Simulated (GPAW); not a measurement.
# A GW chain in GPAW: RbCl (Fm-3m)

How does a plane-wave GW calculation on RbCl (Fm-3m) run from the first input to the gap?

Main program and level: GPAW 26.7.0; PBE and many-body steps on it, plane waves.

## 1. The structure

Symmetry: Fm-3m, No. 225, cubic system. The conventional cell has a = 6.579 Å, b = 6.579 Å, c = 6.579 Å, α = 90.00°, β = 90.00°, γ = 90.00°. Nearest to Rb lie 6 Cl at 3.29 Å. Nearest to Cl lie 6 Rb at 3.29 Å. Farther neighbours and most contacts between anions are not listed.

The cell and positions come from the Crystallography Open Database and are kept as given unless a step says otherwise.

## 2. Ground state

This step: GPAW 26.7.0; DFT, PBE, plane waves, PAW.

The ground-state density comes first.

run.py

```python
import json
import numpy as np
from gpaw.mpi import world
from ase import Atoms
from gpaw import GPAW, PW, FermiDirac

atoms = Atoms(['Rb', 'Cl'],
    cell=[[0.0000000000, 3.2895000000, 3.2895000000],
      [3.2895000000, 0.0000000000, 3.2895000000],
      [3.2895000000, 3.2895000000, 0.0000000000]],
    scaled_positions=[[0.0000000000, 0.0000000000, 0.0000000000],
      [0.5000000000, 0.5000000000, 0.5000000000]],
    pbc=(True, True, True))
calc = GPAW(mode=PW(450),
    xc='PBE',
    kpts={'size': (6, 6, 6), 'gamma': True},
    occupations=FermiDirac(0.001),
    nbands=-7,
    convergence={'density': 1e-6, 'bands': -3},
    maxiter=100,
    txt='gs.txt')
atoms.calc = calc
res = {'energy': atoms.get_potential_energy()}
kpts = calc.get_ibz_k_points()
res['kpts'] = kpts
res['eigenvalues'] = [calc.get_eigenvalues(kpt=k) for k in range(len(kpts))]
res['n_electrons'] = calc.get_number_of_electrons()
calc.write('gs.gpw')

if world.rank == 0:
    with open('result.json', 'w') as f:
        json.dump(res, f, default=lambda x: x.tolist())
```

Run with:

```sh
mpirun -n 8 gpaw python run.py
```

Numbers of over 12 decimals in the logs are rounded to 6 here.

Log:

```text
__  _  _
 | _ |_)|_||  |
 |__||  | ||/\| - 26.7.0

Input parameters:
  mode=PW(ecut=450.000000),
  convergence={'density': 1e-06, 'bands': -3},
  kpts=MonkhorstPack(size=(6, 6, 6), gamma=True),
  maxiter=100,
  nbands=-7,
  occupations=Occupations(name='fermi-dirac', width=0.001, fixmagmom=False),
  xc=XC(name='PBE')
  [... matrices ...]
Diagonalizing LCAO Hamiltonian
Converting LCAO to pw mode

                 Cl

       Rb

Atoms  # Å, Bohr magnetons
|   | symbol |        x |        y |        z |    initial magnetic moments |
| 0 |     Rb | 0.000000 | 0.000000 | 0.000000 | ( 0.0000,  0.0000,  0.0000) |
| 1 |     Cl | 3.289500 | 3.289500 | 3.289500 | ( 0.0000,  0.0000,  0.0000) |

Unit cell  # Å
| periodic |        x |        y |        z |  lengths |    angles |
|      yes | 0.000000 | 3.289500 | 3.289500 | 4.652056 | 60.000000 |
|      yes | 3.289500 | 0.000000 | 3.289500 | 4.652056 | 60.000000 |
|      yes | 3.289500 | 3.289500 | 0.000000 | 4.652056 | 60.000000 |

Number of symmetries: 48
Symmetry operations  # r_c * U_cc + t_c -> r_c
|    | kind |            matrix            |
|  0 |  σ   |  1, 0, 0,  1, 0,-1,  1,-1, 0 |
|  1 |  C2  |  1, 0, 0,  1,-1, 0,  1, 0,-1 |
|  2 |  E   |  1, 0, 0,  0, 1, 0,  0, 0, 1 |
|  3 |  σ   |  1, 0, 0,  0, 0, 1,  0, 1, 0 |
|  4 |  C4  |  1, 0,-1,  1, 0, 0,  1,-1, 0 |
|  5 |  S6  |  1, 0,-1,  1,-1, 0,  1, 0, 0 |
|  6 |  σ   |  1, 0,-1,  0, 1,-1,  0, 0,-1 |
|  7 |  C3  |  1, 0,-1,  0, 0,-1,  0, 1,-1 |
|  8 |  S6  |  1,-1, 0,  1, 0, 0,  1, 0,-1 |
|  9 |  C4  |  1,-1, 0,  1, 0,-1,  1, 0, 0 |
| 10 |  C3  |  1,-1, 0,  0,-1, 1,  0,-1, 0 |
| 11 |  σ   |  1,-1, 0,  0,-1, 0,  0,-1, 1 |
| 12 |  σ   |  0, 1, 0,  1, 0, 0,  0, 0, 1 |
| 13 |  C4  |  0, 1, 0,  0, 1,-1, -1, 1, 0 |
| 14 |  C3  |  0, 1, 0,  0, 0, 1,  1, 0, 0 |
| 15 |  S6  |  0, 1, 0, -1, 1, 0,  0, 1,-1 |
| 16 |  C2  |  0, 1,-1,  1, 0,-1,  0, 0,-1 |
| 17 |  σ   |  0, 1,-1,  0, 1, 0, -1, 1, 0 |
| 18 |  S4  |  0, 1,-1,  0, 0,-1,  1, 0,-1 |
| 19 |  C4  |  0, 1,-1, -1, 1, 0,  0, 1, 0 |
| 20 |  C3  |  0, 0, 1,  1, 0, 0,  0, 1, 0 |
| 21 |  σ   |  0, 0, 1,  0, 1, 0,  1, 0, 0 |
| 22 |  S6  |  0, 0, 1,  0,-1, 1, -1, 0, 1 |
| 23 |  C4  |  0, 0, 1, -1, 0, 1,  0,-1, 1 |
| 24 |  S4  |  0, 0,-1,  1, 0,-1,  0, 1,-1 |
| 25 |  C3  |  0, 0,-1,  0, 1,-1,  1, 0,-1 |
| 26 |  C2  |  0, 0,-1,  0,-1, 0, -1, 0, 0 |
| 27 |  S6  |  0, 0,-1, -1, 0, 0,  0,-1, 0 |
| 28 |  S4  |  0,-1, 1,  1,-1, 0,  0,-1, 0 |
| 29 |  C4  |  0,-1, 1,  0, 0, 1, -1, 0, 1 |
| 30 |  C2  |  0,-1, 1,  0,-1, 0,  1,-1, 0 |
| 31 |  σ   |  0,-1, 1, -1, 0, 1,  0, 0, 1 |
| 32 |  C3  |  0,-1, 0,  1,-1, 0,  0,-1, 1 |
| 33 |  S6  |  0,-1, 0,  0, 0,-1, -1, 0, 0 |
| 34 |  S4  |  0,-1, 0,  0,-1, 1,  1,-1, 0 |
| 35 |  C2  |  0,-1, 0, -1, 0, 0,  0, 0,-1 |
| 36 |  C2  | -1, 1, 0,  0, 1, 0,  0, 1,-1 |
| 37 |  S6  | -1, 1, 0,  0, 1,-1,  0, 1, 0 |
| 38 |  S4  | -1, 1, 0, -1, 0, 1, -1, 0, 0 |
| 39 |  C3  | -1, 1, 0, -1, 0, 0, -1, 0, 1 |
| 40 |  S6  | -1, 0, 1,  0, 0, 1,  0,-1, 1 |
| 41 |  C2  | -1, 0, 1,  0,-1, 1,  0, 0, 1 |
| 42 |  C3  | -1, 0, 1, -1, 1, 0, -1, 0, 0 |
| 43 |  S4  | -1, 0, 1, -1, 0, 0, -1, 1, 0 |
| 44 |  C2  | -1, 0, 0,  0, 0,-1,  0,-1, 0 |
| 45 |  i   | -1, 0, 0,  0,-1, 0,  0, 0,-1 |
| 46 |  σ   | -1, 0, 0, -1, 1, 0, -1, 0, 1 |
| 47 |  C2  | -1, 0, 0, -1, 0, 1, -1, 1, 0 |

BZ-sampling:
  Number of BZ points: 216
  Number of IBZ points: 16

  Monkhorst-Pack size: [6, 6, 6]
  Monkhorst-Pack shift: [0.083333, 0.083333, 0.083333]

K-points  # in reciprocal-cell coordinates
|     |                                coordinates |     weight |
|   0 | (  0.00000000,   0.00000000,   0.00000000) | 0.00462963 |
|   1 | (  0.16666667,   0.16666667,   0.00000000) | 0.02777778 |
|   2 | (  0.16666667,   0.16666667,   0.16666667) | 0.03703704 |
|   3 | (  0.33333333,   0.16666667,   0.16666667) | 0.05555556 |
|   4 | (  0.33333333,   0.33333333,  -0.33333333) | 0.05555556 |
|   5 | (  0.33333333,   0.33333333,   0.00000000) | 0.02777778 |
|   6 | (  0.33333333,   0.33333333,   0.16666667) | 0.11111111 |
|   7 | (  0.33333333,   0.33333333,   0.33333333) | 0.03703704 |
|   8 | (  0.50000000,   0.33333333,  -0.33333333) | 0.11111111 |
|   9 | (  0.50000000,   0.33333333,  -0.16666667) | 0.05555556 |
| ... |                                            |            |
|  15 | (  0.50000000,   0.50000000,   0.50000000) | 0.01851852 |

Plane wave coefficients: 1572
Cutoff: 450.000000 eV

Spin-components: 1 (collinear spins)
Bands:           15
Projectors:      10
Spin-degeneracy: 2
Datatype:        complex128

  Storage: CPU
  Wave functions: 5_648_640 bytes (706_080 per core)
  Projectors: 7_908_096 bytes (988_512 per core)
  [... matrices ...]
Parallelization:
  kpt:    8
  domain: 1
  band:   1

Density:
  Valence electrons: 16.0
  Components: 1
  Grid points: [24 24 24]
  Charge: 0.0  # |e|

Potential:
  Grid points: [24 24 24]

species:
  Rb:
    name:    Rubidium
    Z:       37.0
    valence: 9
    core:    28
    charge:  0.0  # [|e|]
    compensation charges:
      type: gauss
      rc: 0.38  # [Å]
      lmax: 2
    cutoffs:
      filter: 2.43  # [Å]
      core: 1.99  # [Å]
    projectors
    | kind |    occ | energy [eV] | rcut [Å] |
    |   4s |  2.000 |     -31.879 |    1.376 |
    |   5s |  1.000 |      -2.231 |    1.376 |
    |   4p |  6.000 |     -15.966 |    1.270 |
    |    p |        |      11.245 |    1.270 |
    |    d |        |       0.000 |    1.217 |

    Using partial waves for Rb as LCAO basis

  Cl:
    name:    Chlorine
    Z:       17.0
    valence: 7
    core:    10
    charge:  0.0  # [|e|]
    compensation charges:
      type: gauss
      rc: 0.25  # [Å]
      lmax: 2
    cutoffs:
      filter: 1.40  # [Å]
      core: 1.49  # [Å]
    projectors
    | kind |    occ | energy [eV] | rcut [Å] |
    |   3s |  2.000 |     -20.689 |    0.794 |
    |   3p |  5.000 |      -8.594 |    0.794 |
    |    s |        |       6.523 |    0.794 |
    |    p |        |      18.617 |    0.794 |
    |    d |        |       0.000 |    0.794 |

    Using partial waves for Cl as LCAO basis

Reference energy: -93658.301819  # eV

eigensolver:
  PPCG
  Converge bands: -3
  niter=2

density mixing:
  MSR1-Mixer
  Pratt-step length: 0.05
  Maximum mixing coefficient: 0.75
  Old densities: 10
  SVD Regularization: 0.005
  Good broyden scale: 1.0
  Trust region scale: 1.0
  Backstep threshold: 4.0
  History deletion threshold: 6.0
  Fourier metric: weight=20.0, sigma=0.015

occupation numbers:
  Fermi-Dirac:
    width: 0.0010  # eV

poisson solver:
  ecut: 3600.000000  # eV

xc functional:
  name: PBE with 2 nearest neighbor stencil

Initialization done in: 1.443 s

convergence criteria:
- Maximum integral of absolute [dens]ity change: 1e-06 electrons / valence electron
- Maximum [total energy] change in last 3 cyles: 0.0005 eV / valence electron
- Maximum integral of absolute [eigenst]ate change: 4e-08 eV^2 / valence electron
maximum number of iterations: 100

SCF iterations
|iter     |     time |      energy | eigst |  dens |
|iter:   1|  |   -6.816330 | +1.62 |       |
|iter:   2|  |   -6.766624 | +0.38 | -1.25 |
|iter:   3|  |   -6.586807 | -0.11 | -1.28 |
|iter:   4|  |   -6.594938 | -1.28 | -1.72 |
|iter:   5|  |   -6.598201 | -1.34 | -2.10 |
|iter:   6|  |   -6.598290c| -2.34 | -3.01 |
|iter:   7|  |   -6.598306c| -3.29 | -3.44 |
|iter:   8|  |   -6.598307c| -3.79 | -4.17 |
|iter:   9|  |   -6.598307c| -4.46 | -5.10 |
|iter:  10|  |   -6.598307c| -4.86 | -5.51 |
|iter:  11|  |   -6.598307c| -5.46 | -6.91c|
|iter:  12|  |   -6.598307c| -5.90 | -7.17c|
|iter:  13|  |   -6.598307c| -6.59 | -8.06c|
|iter:  14|  |   -6.598307c| -7.15 | -8.74c|
|iter:  15|  |   -6.598307c| -7.89c| -9.11c|

Converged in 15 steps
SCF loop duration: 1.410 s (0.094 s/step)
Energy contributions relative to reference atoms: (reference = -93658.301819)
  [... matrices ...]
Energy contributions:
  Kinetic:           8.927419
  Coulomb:          -8.360043
  Zero:             -0.049156
  External:          0.000000
  Xc:               -7.116528
  Entropy:          -0.000000
  Spinorbit:         0.000000
  ----------------------------
  Free energy:      -6.598307
  Extrapolated:     -6.598307

dipole moment: (-25.189106, -25.189106, -25.189106)  # |e|*Ang

Fermi level: 1.651
Eigenvalues  # (at kpt = [0.000, 0.000, 0.000])
| band index |      eig [eV] | occ [0-2] |
|          0 |       -24.132 |     2.000 |
|          1 |       -12.213 |     2.000 |
|          2 |        -8.193 |     2.000 |
|          3 |        -8.193 |     2.000 |
|          4 |        -8.193 |     2.000 |
|          5 |        -0.219 |     2.000 |
|          6 |        -0.219 |     2.000 |
|          7 |        -0.219 |     2.000 |
|          8 |         4.786 |     0.000 |
|          9 |         7.767 |     0.000 |
|         10 |         7.767 |     0.000 |
|         11 |         7.767 |     0.000 |
|         12 |         8.739 |     0.000 |
|         13 |         8.739 |     0.000 |
|         14 |        11.890 |     0.000 |

Gap: 5.005 eV
Transition (v -> c):
  (s=0, k=0, n=7, [0.00, 0.00, 0.00]) -> (s=0, k=0, n=8, [0.00, 0.00, 0.00])
No difference between direct/indirect transitions
# Writing to gs.gpw (mode='')
  [... matrices ...]
```

Run time: 4.5 s. Hardware: 8 MPI ranks of Intel Xeon 6975P-C (Granite Rapids), shared host; peak memory 1.3 GiB.

This step gave:

```
total energy               : -6.598 eV
gap                        : 5.005 eV
k of the valence top       : 0, 0, 0
k of the conduction bottom : 0, 0, 0
least direct gap           : 5.005 eV
```

The gap is direct, at Γ.

## 3. Empty states on the mesh, 4×4×4 mesh, 384 bands

The sums over transitions need many empty states on a uniform mesh; this step solves for them.

run.py

```python
import json
import numpy as np
from gpaw.mpi import world
from gpaw import GPAW

calc = GPAW('gs.gpw').fixed_density(kpts={'size': (4, 4, 4), 'gamma': True},
    parallel={'domain': 1, 'band': 1},
    txt='nscf.txt')
calc.diagonalize_full_hamiltonian(nbands=384)
calc.write('full.gpw', mode='all')
res = {}
kpts = calc.get_ibz_k_points()
res['kpts'] = kpts
res['eigenvalues'] = [calc.get_eigenvalues(kpt=k) for k in range(len(kpts))]
res['n_electrons'] = calc.get_number_of_electrons()

if world.rank == 0:
    with open('result.json', 'w') as f:
        json.dump(res, f, default=lambda x: x.tolist())
```

Run with:

```sh
mpirun -n 8 gpaw python run.py
```

Log:

```text
Diagonalizing LCAO Hamiltonian
Converting LCAO to pw mode
convergence criteria:
- Maximum integral of absolute [eigenst]ate change: 4e-08 eV^2 / valence electron
maximum number of iterations: 100

SCF iterations
|iter     |     time |      energy | eigst |  dens |
|iter:   1|  |             | +1.67 |       |
|iter:   2|  |             | +0.44 |       |
|iter:   3|  |             | -0.31 |       |
[...]
|iter:  12|  |             | -6.30 |       |
|iter:  13|  |             | -6.97 |       |
|iter:  14|  |             | -7.49c|       |
SCF steps: 14
  __  _  _
 | _ |_)|_||  |
 |__||  | ||/\| - 26.7.0

Input parameters:
  mode=PW(ecut=450.000000),
  convergence={'density': 1e-06, 'bands': -3},
  gpts=array([24, 24, 24]),
  kpts=MonkhorstPack(size=(4, 4, 4), gamma=True),
  maxiter=100,
  nbands=15,
  occupations=Occupations(name='fermi-dirac', width=0.001, fixmagmom=False),
  parallel={'domain': 1, 'band': 1},
  xc=XC(name='PBE')
Matrix size: 1471x1471
# Writing to full.gpw (mode='all')
  [... matrices ...]

timing:  # [seconds]
  Total: 2.245  # ━━━━━━━━━━━━━━━━━━━━━━━━━━━━━━━━━━━━━━━━━━━━━━━━━━━━━━━━━━━
```

Run time: 5.9 s. Hardware: 8 MPI ranks; peak memory 2.5 GiB.

Numbers from this step:

| Property | Result |
| --- | --- |
| gap | 5.005 eV |
| k of the valence top | 0, 0, 0 |
| k of the conduction bottom | 0, 0, 0 |
| least direct gap | 5.005 eV |
| k points computed | 8 |
| lowest point of the top converged band, above the valence top | 170.6906 eV |

On this mesh the gap is 5.005 eV.

## 4. Screening and self-energy, 4×4×4 mesh, 374 bands, screening to 175 eV

Now the one-shot GW correction: screening in the RPA, then the self-energy of the levels asked for.

This step: G0W0 on PBE, plane waves, PAW.

run.py

```python
import json
import numpy as np
from gpaw.mpi import world
from gpaw.response.g0w0 import G0W0

gw = G0W0('full.gpw',
    filename='gw',
    kpts=[0],
    bands=(6, 10),
    ecut=175,
    nbands=374,
    integrate_gamma='WS',
    ppa=True)
gw.calculate()
res = {mode: {k: v for k, v in r.items() if k != 'sigma_eskwn'}
       for mode, r in gw.all_results.items()}

if world.rank == 0:
    with open('result.json', 'w') as f:
        json.dump(res, f, default=lambda x: x.tolist())
```

Run with:

```sh
mpirun -n 8 gpaw python run.py
```

Log:

```text
Using integrator: PointIntegrator
FrequencyGridDescriptor(from 0.000+0.000j to 0.000+27.211j eV, 2 points)
Nonperiodic BCs:  [False False False]
Using integrator: PointIntegrator
FrequencyGridDescriptor(from 0.000+0.000j to 0.000+27.211j eV, 2 points)
Nonperiodic BCs:  [False False False]
  ___  _ _ _
 |   || | | |
 | | || | | |
 |__ ||_____|
 |___|

BZ k-points: Symmetries present (total): 48

  [... matrices ...]
64 k-points: 4 x 4 x 4 Monkhorst-Pack grid + [1/8,1/8,1/8]
8 k-points in the irreducible part of the Brillouin zone
       k-points in crystal coordinates                weights
   0:     0.00000000    0.00000000    0.00000000          1/64
   1:     0.25000000    0.25000000    0.00000000          6/64
   2:     0.25000000    0.25000000    0.25000000          8/64
   3:     0.50000000    0.25000000   -0.25000000          6/64
   4:     0.50000000    0.25000000    0.25000000         12/64
   5:     0.50000000    0.50000000    0.00000000          3/64
   6:     0.50000000    0.50000000    0.25000000         24/64
   7:     0.50000000    0.50000000    0.50000000          4/64

Distributing spins, k-points and bands (1 x 1 x 4) over 8 processes
Number of blocks: 1

Quasi particle states:
k-points (IBZ indices): [0]
Band range: (6, 10)
  [... matrices ...]
Computational parameters:
Plane wave cut-off: 175 eV
Number of bands: 374
Coulomb cutoff: None
Broadening: 0.1 eV

fxc modes: GW
Kernel: RPA
Using Godby-Needs plasmon-pole approximation:
  Fitting energy: i*E0, E0 = 1.000 Hartree
Summing all q:

Calculating screened Coulomb potential
No Coulomb truncation
FrequencyGridDescriptor(from 0.000+0.000j to 0.000+27.211j eV, 2 points)
Removing empty qpoint cache files...

Calculating chi0 body with:
    Ground state adapter containing:
    Number of spins: 1
    Number of kpoints: 64
    Number of irreducible kpoints: 8
    Number of completely occupied states: 8
    Number of partially occupied states: 8
    Occupied states memory: 1.6875 M / cpu

    Linear response parametrization:
    q_c: [0.0, 0.0, 0.0]
    Number of frequency points: 2
    Planewave cutoff: 175.0
    Number of bands: 374
    Number of planewaves: 339
    Broadening (eta): 1e-06
    comm.size: 8
    kncomm.size: 8
    blockcomm.size: 1

    Memory estimate of potentially large arrays:
        chi0_wGG: 3.507111 M / cpu
Integrating chi0 body.

Symmetries of q_c:
    Direct symmetries (Uq -> q): 48
    Indirect symmetries (TUq -> q): 0
In total 48 allowed symmetries.

  [... matrices ...]
8 groups of equivalent kpoints. 87.5% reduction.

Integral kind: response function
Integrating chi0 head and wings.

Symmetries of q_c:
    Direct symmetries (Uq -> q): 48
    Indirect symmetries (TUq -> q): 0
In total 48 allowed symmetries.

  [... matrices ...]
8 groups of equivalent kpoints. 87.5% reduction.

Integral kind: response function wings

Calculating chi0 body with:
    Ground state adapter containing:
    Number of spins: 1
    Number of kpoints: 64
    Number of irreducible kpoints: 8
    Number of completely occupied states: 8
    Number of partially occupied states: 8
    Occupied states memory: 1.6875 M / cpu

    Linear response parametrization:
[... the further q-points ...]

Results:
f:      Occupation numbers
eps:     KS-eigenvalues [eV]
vxc:     KS vxc [eV]
exx:     Exact exchange [eV]
sigma:   Self-energies [eV]
dsigma:  Self-energy derivatives
Z:       Renormalization factors
qp:      QP-energies [eV]

k-point 0 (0): (0.000, 0.000, 0.000)                GW
band       f     eps     vxc     exx   sigma  dsigma       Z      qp
                                                                   GW
   6   1.000  -0.219 -16.227 -20.648   1.760  -0.268   0.788  -2.318
   7   1.000  -0.219 -16.227 -20.648   1.760  -0.268   0.788  -2.318
   8   0.000   4.786  -7.697  -4.119  -2.896  -0.135   0.881   5.387
   9   0.000   7.767  -8.240  -3.917  -2.974  -0.137   0.879   8.953
```

Wall time 2 min (8 MPI ranks); peak memory 2.7 GiB.

This step gave:

* G0W0 gap on the points computed: 7.705 eV
* least direct G0W0 gap on the computed points: 7.705 eV
* Z at the valence top: 0.7884
* Z at the conduction bottom: 0.8810
* starting gap on the mesh: 5.005 eV
* k of the valence top: 0, 0, 0
* k of the conduction bottom: 0, 0, 0

The gap on the mesh goes from 5.01 eV to 7.70 eV, a correction of +2.70 eV.

Limits: finite bands, cutoff and mesh; no spin-orbit coupling. v1 is the top filled band, c1 the lowest empty one. The levels before and after the correction (eV, zero at the valence-band top of each column):

|  | conduction bottom | valence top |
| --- | --- | --- |
| Kohn-Sham | 5.01 | 0.00 |
| G0W0 | 7.70 | 0.00 |

|  | level | energy (eV) |
| --- | --- | --- |
| Kohn-Sham | Γ v2-v1 | 0.000 |
| Kohn-Sham | Γ c1 | 5.005 |
| Kohn-Sham | Γ c2 | 7.987 |
| G0W0 | Γ v2-v1 | 0.000 |
| G0W0 | Γ c1 | 7.705 |
| G0W0 | Γ c2 | 11.271 |

## 5. Where the time went

Times are wall times on 8 MPI ranks of Intel Xeon 6975P-C (Granite Rapids), shared host, good to a factor of about two.

| step | time | share | memory (GiB) |
| --- | --- | --- | --- |
| ground state | 4.5 s | 4 % | 1.3 |
| empty states on the mesh | 5.9 s | 5 % | 2.5 |
| screening and self-energy | 2 min | 92 % | 2.7 |

## 6. Summary of results

| Item | Value |
| --- | --- |
| PBE gap | 5.01 eV, direct |
| G0W0 gap on the mesh | 7.70 eV |
| GW settings | 4×4×4 mesh, 374 bands, screening to 175 eV, Godby-Needs plasmon pole |
| known limits | not at the basis limit; no spin-orbit coupling |

G0W0 moves the gap on the mesh from 5.01 eV to 7.70 eV (+2.70 eV), with Z of 0.79 and 0.88 at the edges. Only 1 of the mesh's irreducible points was corrected, so a valley elsewhere could overtake. The dearest step here is «screening and self-energy». Bands and cutoff are finite, so the gap is not at the basis limit. The miss can reach some tenths of an eV and take either sign; the mesh is an error of its own. These stock PAW sets were not made for GW. In the G0W0 run levels were corrected at 1 k point alone, so a gap called «on the mesh» is the least over those, and an edge elsewhere would be missed. The many-body steps are scalar-relativistic: spin-orbit coupling is not in them.

[Paths, hosts, dates, memory and timing lines, banners, echoed tables and standing remarks are left out of the program output.]

[Logs are printed without paths, hosts, clocks, repeated set-up lines and the standing remarks that a program may print on its own settings, such as how far it seeks lower states.]

[Runs of the session that timed out or met a known fault of the program may be left out.]

[Hosts, paths, dates, database ids (printed as entryN), source tags and the programs' standing remarks are cut or masked in the printed files.]
